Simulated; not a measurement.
# CmCl3: band edges, effective masses and transport, part 2 of 3

How do electrons and holes move in CmCl3? Find the band edges, their curvature and the transport coefficients against doping.

DFT PBE+U, scalar-relativistic, plane waves, PAW.

So far, gap on the ground-state mesh (eV): step 2 (a first look on a coarse mesh) 4.29.

In doubt: an open 5f shell, unless half filled, can sit in one of many states, so energies may not be the lowest and differences between runs may mislead.

### 3. Run at the given cell

The cell keeps its given size, so that the results do not carry the functional's error in volume. The ions relax in it.

The input, input.yaml:

```yaml
crystal:
  lattice:
    - [7.3743, 0.0, 0.0]
    - [-3.68715, 6.386331, 0.0]
    - [0.0, 0.0, 4.185]
  atoms:
    - { symbol: Cm, position: [0.333333, 0.666667, 0.25], spin: 7.47 }
    - { symbol: Cm, position: [0.666667, 0.333333, 0.75], spin: 7.47 }
    - { symbol: Cl, position: [0.3882, 0.3018, 0.25] }
    - { symbol: Cl, position: [0.0864, 0.3882, 0.75] }
    - { symbol: Cl, position: [0.6982, 0.0864, 0.25] }
    - { symbol: Cl, position: [0.6118, 0.6982, 0.75] }
    - { symbol: Cl, position: [0.9136, 0.6118, 0.25] }
    - { symbol: Cl, position: [0.3018, 0.9136, 0.75] }
kpoints:
  mp_grid: { grid: [6, 6, 6] }
hamiltonian:
  xc: pbe
  hubbard:
    sites: [{ species: Cm, l: f, u_eff: 4.0 }]
    projectors: ortho-atomic
scf:
  occupations: { method: gaussian, width: 0.02 }
output:
  forces: true
  stress: true
  eigenvalues: true
  populations: true
  write_density: true
  write_potential: true
  elf: true
  volumetric_format: npy
magnetization:
  spin_polarized: true
relax:
  adjacent_minimum: "off"
  f_tol: 0.001
  max_steps: 60
```

Run with:

```sh
dft run input.yaml --threads 4 --pin off --max-ram 9216MiB --backend cpu --events-out ev --progress --plain --runs-dir out
```

Numbers of over 12 decimals in the logs are rounded to 6 here.

What it wrote:

```text
[...]
Warning: output.stress: scf.convergence.dr2_threshold = 1e-9 eV (the default of a walk held to its f_tol) is looser than the 8e-10 eV advised for a printed stress (1e-10 eV for each atom of the cell: 8). What an SCF threshold leaves in a stress goes as its square root, and in the free energy as the threshold itself, and one threshold admits the most on a small cell: [figures from the program's tests cut] Every solve  [...]
[...]
Crystal: 8 atoms, lattice volume = 197.091 Å³
Basis set: ecut = 420 eV, 3853 PW (Γ), exchange–correlation on 100×100×60 points (8 copies of the dense FFT grid, shifted against one another)
Bands: 56, of which v1, the nominal top of the filled ones, is band 39 counted from 1 (38 counted from 0)
Symmetry: 12 space group operations
[...]
k-points: 32 of 216
[...]
Starting moments: Σ|m| = 14.94 μB on 2 of 8 sites
[...]
SCF iter   1: F=—  HF=-38889.011481 eV  |F-HF|=—  |Δ(HF+E_count)|=         —  Δρ=4.61e-2 (↑4.61e-2 ↓3.35e-2)  dr2=3.00e1  dr2_m=2.23e-1  M=14.000 μB ∫|m|=14.488 μB  β_m=0.30  ethr=3.10e-3  ⟨swp⟩=7.2  Hψ=13804  notcnv=0
[...]
SCF iter  11: F=-38882.276055 eV  HF=-38882.276055 eV  |F-HF|=1.85e-9  |Δ(HF+E_count)|=   3.02e-8  Δρ=3.71e-7 (↑3.71e-7 ↓3.08e-7)  dr2=9.60e-10  dr2_m=2.15e-11  M=14.000 μB ∫|m|=14.262 μB  ethr=2.48e-11  ⟨swp⟩=13.7  Hψ=23963  notcnv=0
SCF 1 converged in 11 iterations: F = -38882.276055 eV  dr2 = 9.60e-10
[...]
relax step   1: F+E_penalty+E_count = -38882.27605518 eV  Δ(F+E_penalty+E_count) = +0.000e0 eV  max|allowed force component| = 9.546e-2 eV/Å  Δτ_max = 0.0000 Å  (11 SCF iters, accepted)
[...]
Starting moments: Σ|m| = 14.94 μB on 2 of 8 sites; this step starts from the density that it was given
[...]
iter 1 solved again at ethr=6.88e-6 eV; its pass at ethr=3.10e-3 eV (dr2=5.37e-3 eV) is discarded
[...]
SCF iter   6: F=-38882.276753 eV  HF=-38882.276753 eV  |F-HF|=1.29e-7  |Δ(HF+E_count)|=   3.34e-7  Δρ=4.20e-6 (↑4.20e-6 ↓2.98e-6)  dr2=1.87e-7  dr2_m=2.67e-9  M=14.000 μB ∫|m|=14.269 μB  ethr=7.30e-10  ⟨swp⟩=12.9  Hψ=25399  notcnv=0
SCF 2 converged in 6 iterations: F = -38882.276753 eV  dr2 = 1.87e-7
relax step   2: F+E_penalty+E_count = -38882.27675328 eV  Δ(F+E_penalty+E_count) = -6.981e-4 eV  max|allowed force component| = 8.617e-2 eV/Å  Δτ_max = 0.0311 Å  (6 SCF iters, dr2 threshold 5.70e-7 eV, accepted)
SCF iter   1: F=—  HF=-38882.281220 eV  |F-HF|=—  |Δ(HF+E_count)|=         —  Δρ=3.75e-4 (↑3.75e-4 ↓3.33e-4)  dr2=1.18e-3  dr2_m=4.86e-6  M=14.000 μB ∫|m|=14.266 μB  β_m=0.30  ethr=1.49e-5  ⟨swp⟩=3.0  Hψ=7728  notcnv=0  defer=262
[...]
SCF iter   5: F=-38882.280684 eV  HF=-38882.280684 eV  |F-HF|=7.62e-8  |Δ(HF+E_count)|=   1.21e-7  Δρ=3.52e-6 (↑3.52e-6 ↓3.34e-6)  dr2=2.12e-7  dr2_m=1.12e-9  M=14.000 μB ∫|m|=14.265 μB  ethr=5.95e-10  ⟨swp⟩=12.5  Hψ=25063  notcnv=0
SCF 3 converged in 5 iterations: F = -38882.280684 eV  dr2 = 2.12e-7
relax step   3: F+E_penalty+E_count = -38882.28068393 eV  Δ(F+E_penalty+E_count) = -3.931e-3 eV  max|allowed force component| = 5.725e-4 eV/Å  Δτ_max = 0.0149 Å  (5 SCF iters, dr2 threshold 4.64e-7 eV, accepted)
[...]
SCF iter   4: F=-38882.280684 eV  HF=-38882.280684 eV  |F-HF|=6.55e-11  |Δ(HF+E_count)|=   3.60e-9  Δρ=1.84e-7 (↑1.84e-7 ↓1.82e-7)  dr2=2.23e-10  dr2_m=4.02e-12  M=14.000 μB ∫|m|=14.265 μB  ethr=1.28e-12  ⟨swp⟩=5.8  Hψ=18670  notcnv=0
SCF 4 converged in 4 iterations: F = -38882.280684 eV  dr2 = 2.23e-10
relax step   4: F+E_penalty+E_count = -38882.28068397 eV  Δ(F+E_penalty+E_count) = -4.287e-8 eV  max|allowed force component| = 5.582e-4 eV/Å  Δτ_max = 0.0000 Å  (4 SCF iters, accepted)
SCF converged after 4 iterations
Magnetization: 14.0000 μB (46.0000 up, 32.0000 down)
Absolute magnetization: 14.2651 μB (∫|ρ↑−ρ↓|, with the PAW one-centre terms)
[...]
Per-site moments (μB) at R_I (Å): [(6.793975, 1.182730), (6.793975, 1.182730), (-0.016398, 1.182730), (-0.016398, 1.182730), (-0.016398, 1.182730), (-0.016398, 1.182730), (-0.016398, 1.182730), (-0.016398, 1.182730)]
Free energy (F): -38882.280684 eV
[...]
Internal energy: -38882.280684 eV  (E = F + TS)
E sigma→0 (E₀):  -38882.280684 eV
Fermi energy:    7.692747 eV
[...]
--- Forces (eV/Å), atoms counted from 1 ---
  atom   1  Cm    -0.00000000     0.00000000     0.00000000
  atom   2  Cm     0.00000000    -0.00000000    -0.00000000
  atom   3  Cl    -0.00005119     0.00055817    -0.00000000
  atom   4  Cl    -0.00050899     0.00023475     0.00000000
  atom   5  Cl    -0.00045780    -0.00032342     0.00000000
  atom   6  Cl     0.00005119    -0.00055817     0.00000000
  atom   7  Cl     0.00050899    -0.00023475    -0.00000000
  atom   8  Cl     0.00045780     0.00032342    -0.00000000
  max |Σ_I F_I| component: 2.39e-18 eV/Å
--- Stress (GPa, compression-positive) ---
        1.905866       0.000000       0.000000
       -0.000000       1.905866       0.000000
        0.000000       0.000000       2.123231
  P = ⅓ Tr σ = 1.9783 GPa (19.783 kbar)
--- Band table (eV; the first three rows and the last of 64) ---
  k-point 0 ↑: bands = [... 35 lower, 4.1715, 4.1715, 4.2275, 4.2275, 4.2794, 4.8172, 4.8172, 5.0488, ... 13 higher]
  k-point 1 ↑: bands = [... 35 lower, 3.9744, 3.9744, 4.1526, 4.6964, 4.6964, 4.8762, 4.8762, 5.0215, ... 13 higher]
  k-point 2 ↑: bands = [... 35 lower, 3.8855, 3.9736, 3.9736, 4.7618, 4.7618, 4.7647, 4.8718, 4.9237, ... 13 higher]
  k-point 31 ↓: bands = [... 35 lower, 10.0554, 10.0761, 10.0761, 10.1236, 10.1236, 10.1302, 10.1302, 10.1854, ... 13 higher]
Occupation matrices written to <dir>
--- Relaxed structure (4 steps of the walk, 4 accepted, 0 SCFs on fresh bases) ---
  F+E_penalty+E_count = -38882.28068397 eV   max|allowed force component| = 5.582e-4 eV/Å
  atoms:
    - { symbol: Cm, position: [0.333333, 0.666667, 0.250000] }
    - { symbol: Cm, position: [0.666667, 0.333333, 0.750000] }
    - { symbol: Cl, position: [0.385755, 0.299999, 0.250000] }
    - { symbol: Cl, position: [0.085756, 0.385755, 0.750000] }
    - { symbol: Cl, position: [0.700001, 0.085756, 0.250000] }
    - { symbol: Cl, position: [0.614245, 0.700001, 0.750000] }
    - { symbol: Cl, position: [0.914244, 0.614245, 0.250000] }
    - { symbol: Cl, position: [0.299999, 0.914244, 0.750000] }
--- Löwdin populations: 8 sites ---
  site symbol       q [e]    m [muB]
     0     Cm     17.2905     7.0520
     1     Cm     17.2905     7.0520
     2     Cl      7.2016    -0.0218
     3     Cl      7.2016    -0.0218
     4     Cl      7.2016    -0.0218
     5     Cl      7.2016    -0.0218
     6     Cl      7.2016    -0.0218
     7     Cl      7.2016    -0.0218
  spilling = 0.002687 (of n_electrons = 78.000000)
```

Elapsed: 43 s, on 4 threads of Arm Neoverse V2, shared host; peak memory 1.1 GiB.

Relaxation path:

```tsv
step	energy less that of the first step (eV)	largest force component (eV/Å)
1	0.0000	0.0955
2	-0.0007	0.0862
3	-0.0046	0.0006
4	-0.0046	0.0006
```

Forces are held to the 12 operations that the run works with; a distortion that breaks them can't arise in this run.

The atoms that moved most (Å):

```tsv
atom	dx	dy	dz	length
Cl5	0.016	-0.004	0.000	0.016
Cl8	-0.016	0.004	0.000	0.016
Cl4	0.004	-0.016	0.000	0.016
Cl7	-0.004	0.016	0.000	0.016
Cl3	-0.011	-0.011	0.000	0.016
Cl6	0.011	0.011	0.000	0.016
```

Numbers from this step:

- free energy: -38882.2807 eV
- absolute magnetization: 14.27 μB
- site moments: 6.794, 6.794, -0.01640, -0.01640, -0.01640, -0.01640, -0.01640, -0.01640 μB
- pressure: 1.978 GPa
- energy per atom: -4860.2851 eV
- gap by spin: 4.245, 4.350 eV
- VBM k: 0, -0.5, 0
- gap on the ground-state mesh: 4.245 eV
- direct gap on the ground-state mesh: 4.277 eV

Spin density in the ab plane at fractional z = 0.250, with atoms of Cm and Cl within 0.2 Å of it.

Values in e/Å³, 11 rows by 16 columns, each cell a mean:
```
0.0 0.0 0.0 0.0 0.0 0.0 0.0 0.0 0.0 0.0 0.0 0.0 0.0 0.0 0.0 0.0
0.0 0.0 0.0 0.0 0.0 0.1 0.1 0.1 0.0 0.0 0.0 0.0 0.0 0.0 0.0 0.0
0.0 0.0 0.0 0.0 0.4 1.8 2.1 0.7 0.1 0.0 0.0 0.0 0.0 0.0 0.0 0.0
0.0 0.0 0.0 0.4 3.4 7.9 4.0 0.6 0.1 0.0 0.0 0.0 0.0 0.0 0.0 0.0
0.0 0.0 0.1 0.6 2.2 2.2 0.5 0.1 0.0 0.0 0.0 0.0 0.0 0.0 0.0 0.0
0.0 0.0 0.0 0.1 0.1 0.1 0.0 0.0 0.0 0.0 0.0 0.0 0.0 0.0 0.0 0.0
0.0 0.0 0.0 0.0 0.0 0.0 0.0 0.0 0.0 0.0 0.0 0.0 0.0 0.0 0.0 0.0
0.0 0.0 0.0 0.0 0.0 0.0 0.0 0.0 0.0 0.0 0.0 0.0 0.0 0.0 0.0 0.0
0.0 0.0 0.0 0.0 0.0 0.0 0.0 0.0 0.0 0.0 0.0 0.0 0.0 0.0 0.0 0.0
0.0 0.0 0.0 0.0 0.0 0.0 0.0 0.0 0.0 0.0 0.0 0.0 0.0 0.0 0.0 0.0
0.0 0.0 0.0 0.0 0.0 0.0 0.0 0.0 0.0 0.0 0.0 0.0 0.0 0.0 0.0 0.0
```
Columns run along a (7.4 Å), rows up along b (7.4 Å). Atoms in or near the plane, at fractional coordinates: Cm at (0.33, 0.67), Cl at (0.39, 0.30), Cl at (0.70, 0.09), Cl at (0.91, 0.61).

ELF of down spins in the ab plane at fractional z = 0.250, with atoms of Cm and Cl within 0.2 Å of it. It is the smooth field of the valence electrons, not physical close to the nuclei.

Ten even steps from '0' (0.00) to '9' (0.89), each cell a mean:
```
000000000158999974100
000000000026887520000
421000001212342100013
763100257741000000257
986203788972000002799
997138856871000017999
996168425850000159988
994387448720000389746
972488888300001599658
830378862123101699889
400134324676301589997
000000269998511478753
000003799999610233210
000027986799510010000
000159963797301233310
000279977984125788630
000489999851279999851
001589997412698789961
001477753015985489851
000233210037985699730
000000000148998998510
```
Columns run along a (7.4 Å), rows up along b (7.4 Å). Atoms in or near the plane, at fractional coordinates: Cm at (0.33, 0.67), Cl at (0.39, 0.30), Cl at (0.70, 0.09), Cl at (0.91, 0.61).

ELF in the ab plane at fractional z = 0.250, with atoms of Cm and Cl within 0.2 Å of it. It is the smooth field of the valence electrons, not physical close to the nuclei.

Ten even steps from '_' (0.00) to '@' (0.90), each cell a mean:
```
__________________..==%%@@@@@@@@##==..____
____________________::++%%%%##++::________
==::..________........::----::..______..--
##**--..____::==++++--..____________::++##
@@%%**..__--********++::__________::##@@@@
@@@@**..::**++====**++..________..##@@@@@@
@@@@++..++**--::==**==..______..++@@@@%%%%
@@%%--::**++----++++::________--%%@@##==**
@@**..--****++**++::__________++%%@@**++%%
%%--__::******==::..::::..__..++@@@@%%%%@@
--____..----::::--**##**--__..++%%@@@@%%##
__________..::**%%@@@@%%++....==######++--
__________--##@@@@@@@@@@**..__::----::..__
________::##@@%%**##@@%%++..______________
______..++@@@@**--##@@##--__..::------..__
______::##@@@@####@@%%==..::++##%%##**--__
______==%%@@@@@@@@%%++..::**@@@@@@@@%%++..
____..++%%@@@@@@##==....**@@%%##%%@@@@**..
____..==######++--__..++%%%%++++%%@@%%++..
______::----::..____--##@@%%++**@@@@##--__
____________________==%%@@@@%%@@@@%%++..__
```
Columns run along a (7.4 Å), rows up along b (7.4 Å). Atoms in or near the plane, at fractional coordinates: Cm at (0.33, 0.67), Cl at (0.39, 0.30), Cl at (0.70, 0.09), Cl at (0.91, 0.61).

### 4. Bands over the whole zone

A mesh of 6×6×10 points at fixed density shows where the extrema lie and feeds the interpolation.

The input, input.yaml:

```yaml
crystal:
  lattice:
    - [7.374299922, 0.0, 0.0]
    - [-3.687149961, 6.3863310676, 0.0]
    - [0.0, 0.0, 4.185]
  atoms:
    - { symbol: Cm, position: [0.3333333333, 0.6666666667, 0.25], spin: 7.47 }
    - { symbol: Cm, position: [0.6666666667, 0.3333333333, 0.75], spin: 7.47 }
    - { symbol: Cl, position: [0.3857554875, 0.2999994023, 0.25] }
    - { symbol: Cl, position: [0.0857560852, 0.3857554875, 0.75] }
    - { symbol: Cl, position: [0.7000005977, 0.0857560852, 0.25] }
    - { symbol: Cl, position: [0.6142445125, 0.7000005977, 0.75] }
    - { symbol: Cl, position: [0.9142439148, 0.6142445125, 0.25] }
    - { symbol: Cl, position: [0.2999994023, 0.9142439148, 0.75] }
kpoints:
  mp_grid: { grid: [6, 6, 6] }
  band_path:
    path:
      - [[0.0, 0.0, 0.0], [0.5, 0.0, 0.0], [0.33333333, 0.33333333, 0.0], [0.0, 0.0, 0.0], [0.0, 0.0, 0.5], [0.5, 0.0, 0.5], [0.33333333, 0.33333333, 0.5], [0.0, 0.0, 0.5]]
      - [[0.5, 0.0, 0.5], [0.5, 0.0, 0.0]]
      - [[0.33333333, 0.33333333, 0.5], [0.33333333, 0.33333333, 0.0]]
    npoints: 8
hamiltonian:
  xc: pbe
  hubbard:
    sites: [{ species: Cm, l: f, u_eff: 4.0 }]
    projectors: ortho-atomic
scf:
  occupations: { method: gaussian, width: 0.01 }
  n_extra_bands: 14
output:
  eigenvalues: true
  populations: true
  boltztrap: { nscf_kmesh: [6, 6, 10] }
magnetization:
  spin_polarized: true
checkpoint:
  read: start.run
  write: ck
  compress: false
  write_wavefunctions: false
  write_every: 100000
```

What it wrote:

```text
Warning: the band count 53 (scf.n_extra_bands) hosts the net moment |M| = 14.9400 μB (N_el = 78) but caps the reachable moment at 2·n_bands − N_el = 28.0000 μB, below the 56 bands that the automatic rule leaves for it — a moment growing past the seed, or the majority channel's smearing tail, pins there with fewer empty majority states than that count leaves; raise or omit scf.n_extra_bands unless the cap is intended
Warning: checkpoint.read: basis.xc_grid differs: saved 2, current 1 (points along each axis for each point of the dense box; where the key is left out runs that use forces, runs that use the stress, dielectric runs by a finite field, finite-displacement phonons, runs of phonons.displacement_patterns under a GGA or a meta-GGA, phonons by method: dfpt, dielectric runs by the response, runs on support functions, runs on [...]
[...]
Crystal: 8 atoms, lattice volume = 197.091 Å³
Basis set: ecut = 420 eV, 3853 PW (Γ)
Bands: 53, of which v1, the nominal top of the filled ones, is band 39 counted from 1 (38 counted from 0)
Symmetry: 12 space group operations
[...]
k-points: 32 of 216
[...]
SCF iter   1: F=—  HF=-38882.280713 eV  |F-HF|=—  |Δ(HF+E_count)|=         —  Δρ=3.81e-7 (↑3.81e-7 ↓3.01e-7)  dr2=5.63e-10  dr2_m=6.03e-11  M=14.000 μB ∫|m|=14.265 μB  β_m=0.30  ethr=6.66e-8  ⟨swp⟩=4.0  Hψ=24930  notcnv=0
eigensolver tolerance schedule: the retry pair's looser diagonalisation over-reported the residual by 92242.51 of it (diagonalisation noise at an unbounded share of the residual, at the tolerance the schedule requests for it); recorded, not acted on — ethr = c·dr2/N_el stays at c = 1.0e-1
[...]
SCF iter   2: F=-38882.280713 eV  HF=-38882.280713 eV  |F-HF|=2.98e-10  |Δ(HF+E_count)|=   4.11e-9  Δρ=1.84e-7 (↑1.84e-7 ↓1.56e-7)  dr2=1.01e-10  dr2_m=1.30e-11  M=14.000 μB ∫|m|=14.265 μB  ethr=1.00e-12  ⟨swp⟩=6.2  Hψ=12303  notcnv=0
SCF 1 converged in 2 iterations: F = -38882.280713 eV  dr2 = 1.01e-10
[...]
NSCF: frozen V_eff on 75 k-points
[...]
SCF converged after 2 iterations
Magnetization: 14.0000 μB (46.0000 up, 32.0000 down)
Absolute magnetization: 14.2651 μB (∫|ρ↑−ρ↓|, with the PAW one-centre terms)
[...]
Per-site moments (μB) at R_I (Å): [(6.793975, 1.182730), (6.793975, 1.182730), (-0.016398, 1.182730), (-0.016398, 1.182730), (-0.016398, 1.182730), (-0.016398, 1.182730), (-0.016398, 1.182730), (-0.016398, 1.182730)]
Free energy (F): -38882.280713 eV
[...]
Internal energy: -38882.280713 eV  (E = F + TS)
E sigma→0 (E₀):  -38882.280713 eV
Fermi energy:    7.692716 eV
[...]
--- Band table (eV; the first three rows and the last of 64) ---
  k-point 0 ↑: bands = [... 35 lower, 4.1715, 4.1715, 4.2275, 4.2275, 4.2794, 4.8172, 4.8172, 5.0488, ... 10 higher]
  k-point 1 ↑: bands = [... 35 lower, 3.9744, 3.9744, 4.1526, 4.6964, 4.6964, 4.8762, 4.8762, 5.0215, ... 10 higher]
  k-point 2 ↑: bands = [... 35 lower, 3.8855, 3.9736, 3.9736, 4.7618, 4.7618, 4.7647, 4.8718, 4.9237, ... 10 higher]
  k-point 31 ↓: bands = [... 35 lower, 10.0554, 10.0761, 10.0761, 10.1236, 10.1236, 10.1303, 10.1303, 10.1854, ... 10 higher]
Occupation matrices written to <dir>
--- Löwdin populations: 8 sites ---
  site symbol       q [e]    m [muB]
     0     Cm     17.2905     7.0520
     1     Cm     17.2905     7.0520
     2     Cl      7.2016    -0.0218
     3     Cl      7.2016    -0.0218
     4     Cl      7.2016    -0.0218
     5     Cl      7.2016    -0.0218
     6     Cl      7.2016    -0.0218
     7     Cl      7.2016    -0.0218
  spilling = 0.002687 (of n_electrons = 78.000000)
```

Wall time 25 s (4 threads); peak memory 1.5 GiB.

The electronic bands at the labelled points (eV, zero at the Fermi level of the run; # counts the bands kept):

```tsv
point	up #15	up #16	up #17	up #18	down #16	down #17	down #18	down #19
Γ	-2.24	-2.17	-2.17	2.12	-2.15	-2.15	2.20	2.33
halfway	-2.37	-2.32	-2.18	2.34	-2.42	-2.18	2.25	2.33
M	-2.51	-2.26	-2.12	2.55	-2.44	-2.15	2.29	2.31
halfway	-2.48	-2.22	-2.12	2.61	-2.38	-2.20	2.29	2.30
K	-2.45	-2.15	-2.15	2.68	-2.30	-2.30	2.30	2.30
halfway	-2.40	-2.28	-2.18	2.40	-2.36	-2.21	2.26	2.32
Γ	-2.24	-2.17	-2.17	2.12	-2.15	-2.15	2.20	2.33
halfway	-2.73	-2.38	-2.38	2.73	-2.46	-2.46	2.25	2.29
A	-2.62	-2.62	-2.62	3.69	-2.65	-2.65	2.24	2.24
halfway	-2.60	-2.43	-2.43	3.64	-2.56	-2.56	2.26	2.26
L	-2.56	-2.23	-2.23	3.50	-2.42	-2.42	2.29	2.29
halfway	-2.48	-2.25	-2.25	3.56	-2.44	-2.44	2.29	2.29
H	-2.40	-2.29	-2.29	3.61	-2.46	-2.46	2.29	2.29
halfway	-2.54	-2.40	-2.40	3.64	-2.54	-2.54	2.27	2.27
A	-2.62	-2.62	-2.62	3.69	-2.65	-2.65	2.24	2.24
jump to L	-2.56	-2.23	-2.23	3.50	-2.42	-2.42	2.29	2.29
halfway	-2.40	-2.34	-2.22	3.02	-2.47	-2.31	2.30	2.30
M	-2.51	-2.26	-2.12	2.55	-2.44	-2.15	2.29	2.31
jump to H	-2.40	-2.29	-2.29	3.61	-2.46	-2.46	2.29	2.29
halfway	-2.40	-2.29	-2.29	3.13	-2.37	-2.37	2.30	2.30
K	-2.45	-2.15	-2.15	2.68	-2.30	-2.30	2.30	2.30
```

No band crosses the Fermi level on this path.

(Part 2 of 3 ends here.)

[Launcher and loader lines and one remark on files are left out of these logs.]

[Logs are printed without paths, hosts, clocks, repeated set-up lines and the standing remarks that a program may print on its own settings, such as how far it seeks lower states.]

[Hosts, paths, dates, database ids (printed as entryN), source tags and the programs' standing remarks are cut or masked in the printed files.]
